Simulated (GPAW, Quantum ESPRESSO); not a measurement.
# YNiC2 (Amm2): the C K absorption edge, part 2 of 4

Aim: the C K edge of YNiC2 (Amm2) by two routes, a Lanczos recursion (XSpectra) and a sum over empty bands (GPAW), to see which features are robust.

Quantum ESPRESSO 7.5 and GPAW 26.7.0; core-hole supercells, plane-wave PAW LDA.

So far. Step 2 (The field without a hole (Quantum ESPRESSO)): The mesh shows no gap, so the system is treated as a metal and the core electron is put at the Fermi level (neutral cell). Step 3 (Spectrum without a core hole, C atom 3 (Quantum …): Main maxima below 24 eV (height): 1.7 eV (1.22), 6.0 eV (1.81), 10.0 eV (1.13), 11.9 eV (1.05), 17.8 eV (1.01) and 20.3 eV (1.12).

### Step 6. The atom with a core hole (Quantum ESPRESSO)

Level of this step: all-electron atom with a core hole and its PAW potential, LDA, scalar-relativistic (Quantum ESPRESSO).

The frozen core must hold the hole, so the absorber gets a data set of its own.

File C.lda-n-kjpaw-1sch.ld1.in:

```
&input
   title='C', zed=6., rel=1, iswitch=3, dft='PZ',
   config='1s1 2s2 2p3'
/
&inputp
   file_pseudopw='C.lda-n-kjpaw-1sch.UPF', author='',
   lpaw=.true.,
   pseudotype=3,
   lloc=-1,
   rcloc=0.9,
   which_augfun='PSQ',
   rmatch_augfun_nc=.true.,
   nlcc=.true.,
   new_core_ps=.true.,
   rcore=0.7,
   tm=.true.,
   zval=5,
   lgipaw_reconstruction=.true., use_paw_as_gipaw=.true.
/
4
2S  1  0  2.00  0.00  1.00  1.20  0.0
2S  1  0  0.00  3.00  1.00  1.20  0.0
2P  2  1  3.00  0.00  0.90  1.40  0.0
2P  2  1  0.00  0.05  0.90  1.40  0.0
```

Run with:

```bash
$ ld1.x < C.lda-n-kjpaw-1sch.ld1.in > C.lda-n-kjpaw-1sch.ld1.out
```

The log of the run:

```text
     [... banner and references ...]
PAW data will be used for GIPAW calculation
     --------------------------- All-electron run ----------------------------

     C
     scalar relativistic calculation

     atomic number is  6.00
     dft =PZ   lsd =0 sic =0 latt =0  beta=0.20 tr2=1.0E-14
     Exchange-correlation= PZ
                           (   1   1   0   0   0   0   0)
     mesh =1073 r(mesh) = 100.30751 a.u. xmin = -7.00 dx = 0.01250
     1 Ry =  13.60569312 eV, c = 137.03599908

     n l     nl                  e(Ry)          e(Ha)          e(eV)
     1 0     1S 1( 1.00)       -23.2328       -11.6164      -316.0979
     2 0     2S 1( 2.00)        -1.1818        -0.5909       -16.0797
     2 1     2P 1( 3.00)        -0.5717        -0.2859        -7.7784

     final scf error:  6.3E-15 reached in  32 iterations

     Etot =     -53.774043 Ry,     -26.887022 Ha,    -731.633133 eV

     Ekin =      53.372641 Ry,      26.686321 Ha,     726.171780 eV
     Encl =    -128.611913 Ry,     -64.305957 Ha,   -1749.854222 eV
     Eh   =      28.740609 Ry,      14.370304 Ha,     391.035902 eV
     Exc  =      -7.275380 Ry,      -3.637690 Ha,     -98.986593 eV

     normalization and overlap integrals

     s(1S/1S) =  1.000000  <r> =   0.2594  <r2> =    0.0906  r(max) =   0.1688
     s(1S/2S) = -0.000134
     s(2S/2S) =  1.000000  <r> =   1.4319  <r2> =    2.4901  r(max) =   1.1005
     s(2P/2P) =  1.000000  <r> =   1.4619  <r2> =    2.8072  r(max) =   0.9712

     ------------------------ End of All-electron run ------------------------

     --------------------- Generating PAW atomic setup --------------------

      Generating local potential from pseudized AE potential:
      Matching radius rcloc =   0.9000

[...]
(   1   1   0   0   0   0   0)
     mesh =1073 r(mesh) = 100.30751 a.u. xmin = -7.00 dx = 0.01250
     1 Ry =  13.60569312 eV, c = 137.03599908

     n l     nl                  e(Ry)          e(Ha)          e(eV)
[...]
final scf error:  6.3E-15 reached in  32 iterations

     Etot =     -53.774043 Ry,     -26.887022 Ha,    -731.633133 eV

     Ekin =      53.372641 Ry,      26.686321 Ha,     726.171780 eV
     Encl =    -128.611913 Ry,     -64.305957 Ha,   -1749.854222 eV
     Eh   =      28.740609 Ry,      14.370304 Ha,     391.035902 eV
     Exc  =      -7.275380 Ry,      -3.637690 Ha,     -98.986593 eV

     normalization and overlap integrals

     s(1S/1S) =  1.000000  <r> =   0.2594  <r2> =    0.0906  r(max) =   0.1688
     s(1S/2S) = -0.000134
     s(2S/2S) =  1.000000  <r> =   1.4319  <r2> =    2.4901  r(max) =   1.1005
     s(2P/2P) =  1.000000  <r> =   1.4619  <r2> =    2.8072  r(max) =   0.9712

     ------------------------ End of All-electron run ------------------------

     ---------------------- Testing the pseudopotential ----------------------

     C
     scalar relativistic calculation

     atomic number is  6.00   valence charge is  5.00
     dft = SLA  PZ   NOGX NOGC   lsd =0 sic =0 latt =0  beta=0.20 tr2=1.0E-14
     mesh =1073 r(mesh) = 100.30751 xmin = -7.00 dx = 0.01250

     n l     nl             e AE (Ry)        e PS (Ry)    De AE-PS (Ry)
     1 0     2S   1( 2.00)       -1.18184       -1.18185        0.00001
     2 1     2P   1( 3.00)       -0.57170       -0.57171        0.00000

     eps = 2.8E-17  iter =  4

     Etot =     -53.774043 Ry,     -26.887022 Ha,    -731.633133 eV
     Etotps =   -21.421566 Ry,     -10.710783 Ha,    -291.455247 eV

     Ekin =      19.252164 Ry,       9.626082 Ha,     261.939038 eV
     Encl =     -49.305716 Ry,     -24.652858 Ha,    -670.838446 eV
     Ehrt =      15.907365 Ry,       7.953682 Ha,     216.430725 eV
     Ecxc =      -7.275378 Ry,      -3.637689 Ha,     -98.986565 eV
     (Ecc =      -0.299787 Ry,      -0.149894 Ha,      -4.078811 eV)

     ---------------------- End of pseudopotential test ----------------------
```

Elapsed: 0.67 s, on 1 MPI rank of Arm Neoverse V1, shared host; peak memory 0.12 GiB.

Removing the core electron and adding it to the valence shell costs the free atom 287.2 eV.

### Step 7. Supercell with XCH, C atom 3 (Quantum ESPRESSO)

The holes are 5.8 Å apart. The excited electron is kept in the cell, where it fills the lowest empty states and screens the hole.

File scf.in:

```
&control
   calculation='scf', prefix='x', pseudo_dir='../pp', outdir='tmp', tprnfor=.true.
/
&system
   ibrav=0, nat=16, ntyp=4, nbnd=77
   ecutwfc=43, ecutrho=400
   occupations='smearing', smearing='mv', degauss=0.015
   nspin=2
   starting_magnetization(2)=0.20
/
&electrons
   conv_thr=1.6e-07, electron_maxstep=120
   mixing_beta=0.3, mixing_mode='local-TF'
/
ATOMIC_SPECIES
Y 1.0 Y.lda-spn-kjpaw.UPF
Ni 1.0 Ni.lda-n-kjpaw.UPF
C0 1.0 C.lda-n-kjpaw-1sch.UPF
C 1.0 C.lda-n-kjpaw.UPF
CELL_PARAMETERS angstrom
  -3.61051776 4.48559162 0.00000000
  3.61051776 4.48559162 0.00000000
  0.00000000 0.00000000 -5.98246932
ATOMIC_POSITIONS crystal
Y    0.00000000 0.00000000 0.99686353
Y    0.25000000 0.25000000 0.49686353
Y    0.50000000 0.50000000 0.99686353
Y    0.75000000 0.75000000 0.49686353
Ni   0.75000000 0.25000000 0.38656791
Ni   0.00000000 0.50000000 0.88656791
Ni   0.25000000 0.75000000 0.38656791
Ni   0.50000000 0.00000000 0.88656791
C0   0.67368767 0.17368767 0.69678428
C    0.92368767 0.42368767 0.19678428
C    0.17368767 0.67368767 0.69678428
C    0.42368767 0.92368767 0.19678428
C    0.82631233 0.32631233 0.69678428
C    0.07631233 0.57631233 0.19678428
C    0.32631233 0.82631233 0.69678428
C    0.57631233 0.07631233 0.19678428
K_POINTS automatic
5 5 4 0 0 0
```

Run with:

```bash
$ OMP_NUM_THREADS=1 mpirun --oversubscribe --bind-to none -np 4 pw.x -nk 4 -in scf.in > scf.out
```

The log of the run:

```text
     [... banner and references ...]
[banner, memory and clock lines left out]
using ibrav=0 with symmetry is DISCOURAGED, use correct ibrav instead

     G-vector sticks info

     bravais-lattice index     =            0
     lattice parameter (alat)  =      10.8813  a.u.
     unit-cell volume          =    1307.6644 (a.u.)^3
     number of atoms/cell      =           16
     number of atomic types    =            4
     number of electrons       =       117.00
     number of Kohn-Sham states=           77
     kinetic-energy cutoff     =      43.0000  Ry
     charge density cutoff     =     400.0000  Ry
     scf convergence threshold =      1.6E-07
     mixing beta               =       0.3000
     number of iterations used =            8  local-TF  mixing
     Exchange-correlation= SLA  PZ   NOGX NOGC
                           (   1   1   0   0   0   0   0)

     celldm(1)=  10.881339  celldm(2)=   0.000000  celldm(3)=   0.000000
     celldm(4)=   0.000000  celldm(5)=   0.000000  celldm(6)=   0.000000

     crystal axes: (cart. coord. in units of alat)
               a(1) = (  -0.627027   0.778998   0.000000 )
               a(2) = (   0.627027   0.778998   0.000000 )
               a(3) = (   0.000000   0.000000  -1.038956 )

     reciprocal axes: (cart. coord. in units 2 pi/alat)
               b(1) = ( -0.797414  0.641850  0.000000 )
               b(2) = (  0.797414  0.641850  0.000000 )
               b(3) = (  0.000000  0.000000 -0.962505 )

     ../pp/Y.lda-spn-kjpaw.UPF
     Pseudo is Projector augmented-wave + core cor, Zval = 11.0
     Shape of augmentation charge: PSQ
[...]
-29.5937 -29.5606 -29.5534 -29.5343 -10.0791 -10.0486  -9.9247  -9.7411
    -9.6857  -9.6619  -9.6494  -9.6345  -9.6111  -9.5960  -9.5864  -9.5485
    -4.4424  -2.6924  -2.2075  -2.0731   3.0002   3.8341   4.3549   4.6518
[...]
11.8343  11.9501  13.0263  13.2140  13.8964  14.3724  14.4928  14.6871
    15.0954  15.5318  15.5677  15.7142  16.3146  16.3464  16.3911  16.4930
    16.8053  17.0446  17.1342  17.4445  17.7379

     [... bands of 65 further k-points ...]

     the Fermi energy is    12.9146 ev

!    total energy              =   -1970.26910785 Ry
     total all-electron energy =    -39783.866431 Ry
     estimated scf accuracy    <       0.00000014 Ry
     smearing contrib. (-TS)   =      -0.00181161 Ry
     internal energy E=F+TS    =   -1970.26729624 Ry

     The total energy is F=E-TS. E is the sum of the following terms:
     one-electron contribution =    -113.51472030 Ry
     hartree contribution      =     160.48488075 Ry
     xc contribution           =    -273.15702366 Ry
     ewald contribution        =    -605.80805154 Ry
     one-center paw contrib.   =   -1138.27238149 Ry

     total magnetization       =     0.00 Bohr mag/cell
     absolute magnetization    =     0.00 Bohr mag/cell

     convergence has been achieved in  13 iterations

     negative rho (up, down):  5.778E-05 5.776E-05

     Forces acting on atoms (cartesian axes, Ry/au):

     atom    1 type  1   force =    -0.00217933   -0.00142210    0.00403261
     atom    2 type  1   force =    -0.00209370    0.00455613   -0.00008289
     atom    3 type  1   force =     0.00217933   -0.00142210    0.00403261
[...]
atom   15 type  4   force =    -0.00000000    0.00838767   -0.00034688
     atom   16 type  4   force =    -0.00000000    0.00461660    0.00323505

     Total force =     0.031213     Total SCF correction =     0.000603

     XML data file, charge density, pseudopotentials, collected wavefunctions
```

Run time: 5 min. Hardware: 4 MPI ranks; peak memory 0.48 GiB.

Energy with the hole: -541287.078 eV, cores included.

(Part 2 of 4 ends here.)

[Banner, clock and machine lines of the logs are left out without a mark of their own.]

[Logs are printed without paths, hosts, clocks, repeated set-up lines and the standing remarks that a program may print on its own settings, such as how far it seeks lower states.]

[Hosts, paths, dates, database ids (printed as entryN), source tags and the programs' standing remarks are cut or masked in the printed files.]

[Lists of maxima count a maximum above −3 eV only where it reaches 4 % of the highest in the window and stands out from its surroundings by 2 % of it (1.5 % where it reaches 55 %); shoulders and weaker maxima are passed over, and of the rest the first, up to two pre-edge ones and the few strongest are named.]
